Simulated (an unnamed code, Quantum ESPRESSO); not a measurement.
**K2Te (Fm-3m): zone-centre phonons**

Aim: the zone-centre modes of K2Te (Fm-3m).

Calculated with Quantum ESPRESSO 7.5; DFT LDA, scalar-relativistic, plane waves, PseudoDojo norm-conserving pseudopotentials.

Most raw output is cut from this account.

The database entry behind the starting cell differs from later determinations by our own check (0.1 to 0.3 % short, probably kX units), so it need not match the best structure at ambient conditions.

**1. Set-up**

It takes space group Fm-3m (No. 225, cubic). Conventional cell: a = 8.152 Å, b = 8.152 Å, c = 8.152 Å, α = 90.00°, β = 90.00°, γ = 90.00°. Nearest to K lie 4 Te at 3.53 Å. Nearest to Te lie 8 K at 3.53 Å. Farther neighbours and most contacts between anions are not listed.

**2. A first look**

A cheap run with smearing and empty bands tells whether the crystal has a gap, which decides between fixed occupations and smearing later on.

Input file probe.in:

```
&CONTROL
  calculation = 'scf'
  prefix      = 'x'
  outdir      = './tmp'
  pseudo_dir  = './pseudo'
  tprnfor     = .true.
  tstress     = .true.
  verbosity   = 'high'
/
&SYSTEM
  ibrav       = 0
  nat         = 3
  ntyp        = 2
  ecutwfc     = 68.0
  occupations = 'smearing'
  smearing    = 'gaussian'
  degauss     = 0.01
/
&ELECTRONS
  conv_thr         = 1.0d-07
  mixing_beta      = 0.7
  electron_maxstep = 100
/
ATOMIC_SPECIES
 K      39.0983  K.upf
 Te    127.6000  Te.upf
CELL_PARAMETERS angstrom
    -4.076000000    0.000000000    4.076000000
     0.000000000    4.076000000    4.076000000
    -4.076000000    4.076000000    0.000000000
ATOMIC_POSITIONS crystal
 K      0.750000000   0.750000000   0.750000000
 K      0.250000000   0.250000000   0.250000000
 Te     0.000000000   0.000000000   0.000000000
K_POINTS automatic
 4 4 4 0 0 0
```

On the command line:

```bash
$ OMP_NUM_THREADS=1 mpirun -n 4 pw.x -nk 4 -in probe.in > probe.out
```

Read from the output:

- volume per atom: 45.15 Å³
- pressure: -1.343 GPa
- gap on the k-mesh: 1.961 eV

A gap of 2.0 eV opens on this mesh, so the crystal is taken as an insulator; the start stands at -1.3 GPa.

**3. Relaxation**

Frequencies change by per cents with a per cent of volume, so the structure is first brought to rest at this level of theory.

Input file relax.in:

```
&CONTROL
  calculation   = 'vc-relax'
  prefix        = 'x'
  outdir        = './tmp'
  pseudo_dir    = './pseudo'
  tprnfor       = .true.
  tstress       = .true.
  forc_conv_thr = 2.0d-05
  etot_conv_thr = 1.0d-07
  nstep         = 40
/
&SYSTEM
  ibrav       = 0
  nat         = 3
  ntyp        = 2
  ecutwfc     = 68.0
  occupations = 'fixed'
  nbnd        = 19
/
&ELECTRONS
  conv_thr         = 1.0d-11
  mixing_beta      = 0.7
  electron_maxstep = 100
/
&IONS
/
&CELL
  press_conv_thr = 0.1
/
ATOMIC_SPECIES
 K      39.0983  K.upf
 Te    127.6000  Te.upf
CELL_PARAMETERS angstrom
    -4.076000000    0.000000000    4.076000000
     0.000000000    4.076000000    4.076000000
    -4.076000000    4.076000000    0.000000000
ATOMIC_POSITIONS crystal
 K      0.750000000   0.750000000   0.750000000
 K      0.250000000   0.250000000   0.250000000
 Te     0.000000000   0.000000000   0.000000000
K_POINTS automatic
 6 6 6 0 0 0
```

On the command line:

```bash
$ OMP_NUM_THREADS=1 mpirun -n 4 pw.x -nk 4 -in relax.in > relax.out
```

Relaxation path:

```tsv
step	energy less that of the first step (eV)	largest force (eV/Å)	pressure (GPa)	volume (Å³)
1	0.0000	0.0000	-1.35	135.44
2	-0.0075	0.0000	-1.25	134.51
3	-0.0176	0.0000	-1.10	133.12
4	-0.0303	0.0000	-0.87	131.07
5	-0.0433	0.0000	-0.50	128.02
6	-0.0494	0.0000	0.03	124.05
7	-0.0494	0.0000	0.00	124.24
8	-0.0494	0.0000	0.00	124.24
9	-0.0440	0.0000	-0.16	124.24
```

```tsv
conventional cell, symmetrised	before	after	change
a (Å)	8.152	7.921	-2.8 %
b (Å)	8.152	7.921	-2.8 %
c (Å)	8.152	7.921	-2.8 %
volume (Å³/atom)	45.15	41.41	-8.3 %
```

Final coordinates:

```cif
data_structure
_symmetry_space_group_name_H-M 'P 1'
_symmetry_Int_Tables_number 1
_cell_length_a 5.6009
_cell_length_b 5.6009
_cell_length_c 5.6009
_cell_angle_alpha 60.000
_cell_angle_beta 60.000
_cell_angle_gamma 60.000
_cell_volume 124.24
loop_
_atom_site_label
_atom_site_type_symbol
_atom_site_fract_x
_atom_site_fract_y
_atom_site_fract_z
_atom_site_occupancy
K1 K 0.75000 0.75000 0.75000 1
K2 K 0.25000 0.25000 0.25000 1
Te3 Te 0.00000 0.00000 0.00000 1
```

The last row of the table of steps is pw.x's closing run on a basis chosen anew for the final cell, so its energy can jump.

Read from the output:

```
volume per atom   : 41.41 Å³
pressure          : -0.159 GPa
gap on the k-mesh : 2.149 eV
```

The volume changes by -8.3 % from the cell with which this run began.

**4. Ground state**

The response is built on this ground state, so it is converged far tighter than an energy would need. With a gap, occupations are fixed, which also allows the response to an electric field.

Input file scf.in:

```
&CONTROL
  calculation = 'scf'
  prefix      = 'x'
  outdir      = './tmp'
  pseudo_dir  = './pseudo'
  tprnfor     = .true.
  tstress     = .true.
/
&SYSTEM
  ibrav       = 0
  nat         = 3
  ntyp        = 2
  ecutwfc     = 68.0
  occupations = 'fixed'
  nbnd        = 19
/
&ELECTRONS
  conv_thr         = 1.0d-12
  mixing_beta      = 0.7
  electron_maxstep = 100
/
ATOMIC_SPECIES
 K      39.0983  K.upf
 Te    127.6000  Te.upf
CELL_PARAMETERS angstrom
    -3.960432702    0.000000000    3.960432702
     0.000000000    3.960432702    3.960432702
    -3.960432702    3.960432702    0.000000000
ATOMIC_POSITIONS crystal
 K      0.750000000   0.750000000   0.750000000
 K      0.250000000   0.250000000   0.250000000
 Te     0.000000000   0.000000000   0.000000000
K_POINTS automatic
 6 6 6 0 0 0
```

On the command line:

```bash
$ OMP_NUM_THREADS=1 mpirun -n 4 pw.x -nk 4 -in scf.in > scf.out
```

The cell stands at -0.16 GPa, close enough for phonons.

**5. Linear response at Γ**

At q = 0 one unit cell holds all displacements; symmetry groups them into irreducible representations that are solved one by one. The response to a field gives ε∞ and the Born charges, which polar modes need.

Input file ph.in:

```
phonons
&INPUTPH
  prefix = 'x'
  outdir = './tmp'
  fildyn = 'g.dyn'
  tr2_ph = 1.0d-18
  epsil  = .true.
/
0.000000000 0.000000000 0.000000000
```

On the command line:

```bash
$ OMP_NUM_THREADS=1 mpirun -n 4 ph.x -nk 4 -in ph.in > ph.out
```

This step gave:

- miss of the charge sum rule: 0.004740 e
- largest acoustic frequency at the zone centre before the sum rule: -1.74 cm⁻¹
- highest optical zone-centre mode (no LO-TO term): 117.7 cm⁻¹
- lowest optical zone-centre mode: 114.9 cm⁻¹
- mean high-frequency dielectric constant: 3.630
- largest Born charge in size (third of the trace): 1.860 e

Born charge (rows field, columns displacement), before the sum rule (e), principal values of the symmetric part by kind of site:

```tsv
atom	atoms with these values	low	middle	high	mean
K1	2	0.93	0.93	0.93	0.93
Te3	1	-1.86	-1.86	-1.86	-1.86
```

In full for K1:

```
0.93 0.00 0.00
0.00 0.93 0.00
0.00 0.00 0.93
```

High-frequency dielectric tensor:

```
3.63 0.00 0.00
0.00 3.63 0.00
0.00 0.00 3.63
```

The acoustic modes at Γ come out as far as 1.7 cm⁻¹ from zero, where they should vanish, a small numerical error; the Born charges miss their sum rule by 0.0047 e, which is good.

**6. Zone-centre analysis**

A rigid shift of the crystal must cost nothing, but grids and finite bases break this; the acoustic sum rule is imposed before the matrix is diagonalised again. With Born charges the intensities follow, and the static dielectric tensor.

Input file dynmat.in:

```
&INPUT
  fildyn = 'g.dyn'
  asr    = 'simple'
  fileig = 'dynmat.eig'
  lperm  = .true.
/
```

On the command line:

```bash
$ dynmat.x -in dynmat.in > dynmat.out
```

Read from the output:

```
lowest optical zone-centre mode : 115.0 cm⁻¹
mean static dielectric constant : 5.765
```

Unit eigenvectors of the mass-weighted matrix after the sum rule; no LO-TO term. Modes at Γ, with each element's share of the kinetic energy:

```tsv
mode	frequency (cm⁻¹)	K %	Te %
1	0.0	38	62
2	0.0	38	62
3	0.0	38	62
4	115.0	62	38
5	115.0	62	38
6	115.0	62	38
7	117.7	100	0
8	117.7	100	0
9	117.7	100	0
```

Displacements in mode 4 (115.0 cm⁻¹), the largest set to 1:
```
K1   0.00 -1.00  0.00
K2   0.00 -1.00  0.00
Te3  0.00  0.61  0.00
```

Displacements in mode 7 (117.7 cm⁻¹), the largest set to 1:
```
K1  -0.12  1.00  0.00
K2   0.12 -1.00  0.00
Te3  0.00  0.00  0.00
```

Degenerate modes summed, no LO-TO term. Lines of the infrared spectrum (strongest = 100):

```tsv
position (cm⁻¹)	lines merged	IR intensity, relative
115	3	100
118	3	0.0
```

Static dielectric tensor (ions relaxed, fixed cell):

```
5.76 0.00 0.00
0.00 5.76 0.00
0.00 0.00 5.76
```

The rule moves no optical mode by more than 0.1 cm⁻¹.

**7. Sum rules set otherwise (asr crystal)**

The rule can be imposed in more than one way; the choices should agree where the raw error is small.

Input file dynmat.in:

```
&INPUT
  fildyn = 'g.dyn'
  asr    = 'crystal'
  fileig = 'dynmat.eig'
  lperm  = .true.
/
```

On the command line:

```bash
$ dynmat.x -in dynmat.in > dynmat.out
```

This step gave:

- lowest optical zone-centre mode: 114.9 cm⁻¹

Zone-centre frequencies as printed; negative means imaginary. Modes:

```tsv
mode	frequency (cm⁻¹)
1	0
2	0
3	0
4	114.9
5	114.9
6	114.9
7	117.7
8	117.7
9	117.7
```

Against the first rule no mode moves by more than 0.1 cm⁻¹.

**8. Sum rules set otherwise: a sum rule for molecules or wires on a crystal**

This rule also removes rotations, which suits wires and not a crystal; it is tried to see the harm.

Input file dynmat.in:

```
&INPUT
  fildyn = 'g.dyn'
  asr    = 'one-dim'
  fileig = 'dynmat.eig'
  lperm  = .true.
/
```

On the command line:

```bash
$ dynmat.x -in dynmat.in > dynmat.out
```

The program raised no error, yet the settings are not those of a careful run.

The fault: a sum rule for molecules or wires on a crystal; 1 optical mode is projected out to zero frequency, as if it were a rotation, and the static dielectric tensor is spoilt.

For a crystal the rule has to be 'simple' or 'crystal'.

Zone-centre frequencies as printed; negative means imaginary. Modes:

```tsv
mode	frequency (cm⁻¹)
1	0
2	0
3	0
4	0
5	114.9
6	114.9
7	117.7
8	117.7
9	121.6
```

**9. Modes along a direction of q (1 0 0)**

A longitudinal polar mode sets up a macroscopic field that stiffens it; the term hangs on the direction from which q goes to zero.

Input file dynmat.in:

```
&INPUT
  fildyn = 'g.dyn'
  asr    = 'simple'
  fileig = 'dynmat.eig'
  q(1)   = 1.0
  q(2)   = 0.0
  q(3)   = 0.0
/
```

On the command line:

```bash
$ dynmat.x -in dynmat.in > dynmat.out
```

Read from the output:

| Property | Result |
| --- | --- |
| highest mode moved by the LO-TO term | 144.9 cm⁻¹ |

Zone-centre frequencies as printed; negative means imaginary. Modes:

```tsv
mode	frequency (cm⁻¹)
1	0
2	0
3	0
4	115
5	115
6	117.7
7	117.7
8	117.7
9	144.9
```

The field moves one mode, from 115 to 145 cm⁻¹; the others stay.

**10. Cross-check with the unnamed code**

The same cell goes through another code at the same cutoff. The files are of one family, but the unnamed code's library holds files of its own making for some heavy elements, so those for Te may differ. Its k mesh is centred on Γ.

This step: DFT LDA, scalar-relativistic, plane waves, norm-conserving pseudopotentials of its library (PseudoDojo's, some remade) (unnamed code).

Input file input.yaml:

```yaml
crystal:
  lattice:
    - [-3.960432702, 0.0, 3.960432702]
    - [0.0, 3.960432702, 3.960432702]
    - [-3.960432702, 3.960432702, 0.0]
  atoms:
    - { symbol: K, position: [0.75, 0.75, 0.75] }
    - { symbol: K, position: [0.25, 0.25, 0.25] }
    - { symbol: Te, position: [0.0, 0.0, 0.0] }
kpoints:
  mp_grid: { grid: [6, 6, 6] }
hamiltonian:
  xc: lda
  pseudopotentials: { kind: nc, accuracy: standard }
scf:
  occupations: { method: fixed }
output:
  eigenvalues: true
basis:
  ecutwfc: 925.187
phonons:
  method: dfpt
  dielectric: true
  rigid_motions: translations
```

On the command line:

```bash
$ dft run input.yaml --threads 4 --pin off --max-ram 8192MiB --backend cpu --events-out ev --progress --plain --runs-dir out
```

The job ended after 60 s (4 threads; peak memory 1.9 GiB; 3.8 min of CPU time).

Read from the output:

| Property | Result |
| --- | --- |
| gap on the k-mesh | 2.150 eV |
| sum-rule residual before enforcement | 1.46e-4 eV/Å² |
| miss of the charge sum rule | 7.93e-4 e |
| estimated error of the dielectric tensor | 0.009097 |
| estimated error of the Born charges | 0.01754 e |
| mean high-frequency dielectric constant | 3.612 |
| largest Born charge in size (third of the trace) | 1.857 e |
| mean static dielectric constant | 5.747 |

Transverse modes. Lines of the infrared spectrum (strongest = 100):

```tsv
position (cm⁻¹)	label	IR intensity ((D/Å)²/amu), degenerate modes summed, relative
115	T1u	100
118	T2g	0.0
```

**11. Side by side: QE PseudoDojo and the unnamed code, library NC**

Numbers from this step:

| Quantity | Value |
| --- | --- |
| root-mean-square difference | 0.04 cm⁻¹ |
| largest difference | 0.05 cm⁻¹ |

Frequencies side by side, by row:

```tsv
q (reciprocal lattice)	mode	QE PseudoDojo (cm⁻¹)	unnamed code, library NC (cm⁻¹)
0 0 0	1	0	0
0 0 0	2	0	0
0 0 0	3	0	0
0 0 0	4	115	114.9
0 0 0	5	115	114.9
0 0 0	6	115	114.9
0 0 0	7	117.7	117.7
0 0 0	8	117.7	117.7
0 0 0	9	117.7	117.7
```

The two runs side by side. Further quantities:

```tsv
quantity	QE PseudoDojo	unnamed code, library NC
mean ε∞	3.63	3.612
largest Born charge in size (e; the first before, the second after the charge sum rule)	1.86	1.857
```

At the zone centre the largest difference (acoustic modes at Γ apart) is 0.04 % of the highest mode.

**12. Summary of results**

```yaml
space_group_after_relaxation: Fm-3m
volume_per_atom: 41.4 Å³
gap_on_the_k_mesh: 2.15 eV
highest_optical_zone_centre_mode_no_lo_to_term: 117.7 cm⁻¹
lowest_optical_zone_centre_mode: 115.0 cm⁻¹
highest_mode_moved_by_the_lo_to_term: 144.9 cm⁻¹
mean_high_frequency_dielectric_constant: 3.63
largest_born_charge_in_size_third_of_the_trace: 1.86 e
mean_static_dielectric_constant: 5.76
imaginary_optical_modes_at_the_zone_centre_no_q_mesh_in_this_session: none
largest_difference_from_dft_library_nc: 0.05 cm⁻¹
```

What this shows: At the LDA level the optical modes of K2Te (Fm-3m) at the zone centre (no LO-TO term) run from 115 to 118 cm⁻¹. Along the directions run, the highest mode that the macroscopic field moves lies at 145 cm⁻¹. Lattice motion raises the mean dielectric constant from 3.630 to 5.765. The Born charge of K is 0.9276 e against a formal charge of +1, close to the ionic value. Of the 6 optical modes, 3 are infrared active alone and 3 are Raman active alone; inversion symmetry keeps the two sets apart. QE PseudoDojo and the unnamed code, library NC agree to 0.05 cm⁻¹ (0.04 % of the highest mode compared) on all solved modes but the acoustic ones at Γ, without the LO-TO term. These are harmonic frequencies at zero temperature: anharmonic shifts and linewidths and thermal expansion are left out. Spin-orbit coupling is left out, which can matter for the heavy elements here. The relaxation ran at 68 Ry, under the 82 Ry recommended for these files; the stress of so short a basis can leave the cell about one per cent too small. The unnamed code warns that the cutoff lies 17 % under the one recommended for these files; agreement at one cutoff is not convergence. The total energies of the two programs lie far apart, so at least one potential file in the unnamed code's library differs from the published one read by the first program.

[Host names and launcher messages were left out of these logs when they were recorded.]

[Logs are printed without paths, hosts, clocks, repeated set-up lines and the standing remarks that a program may print on its own settings, such as how far it seeks lower states.]

[Hosts, paths, dates, database ids (printed as entryN), source tags and the programs' standing remarks are cut or masked in the printed files.]
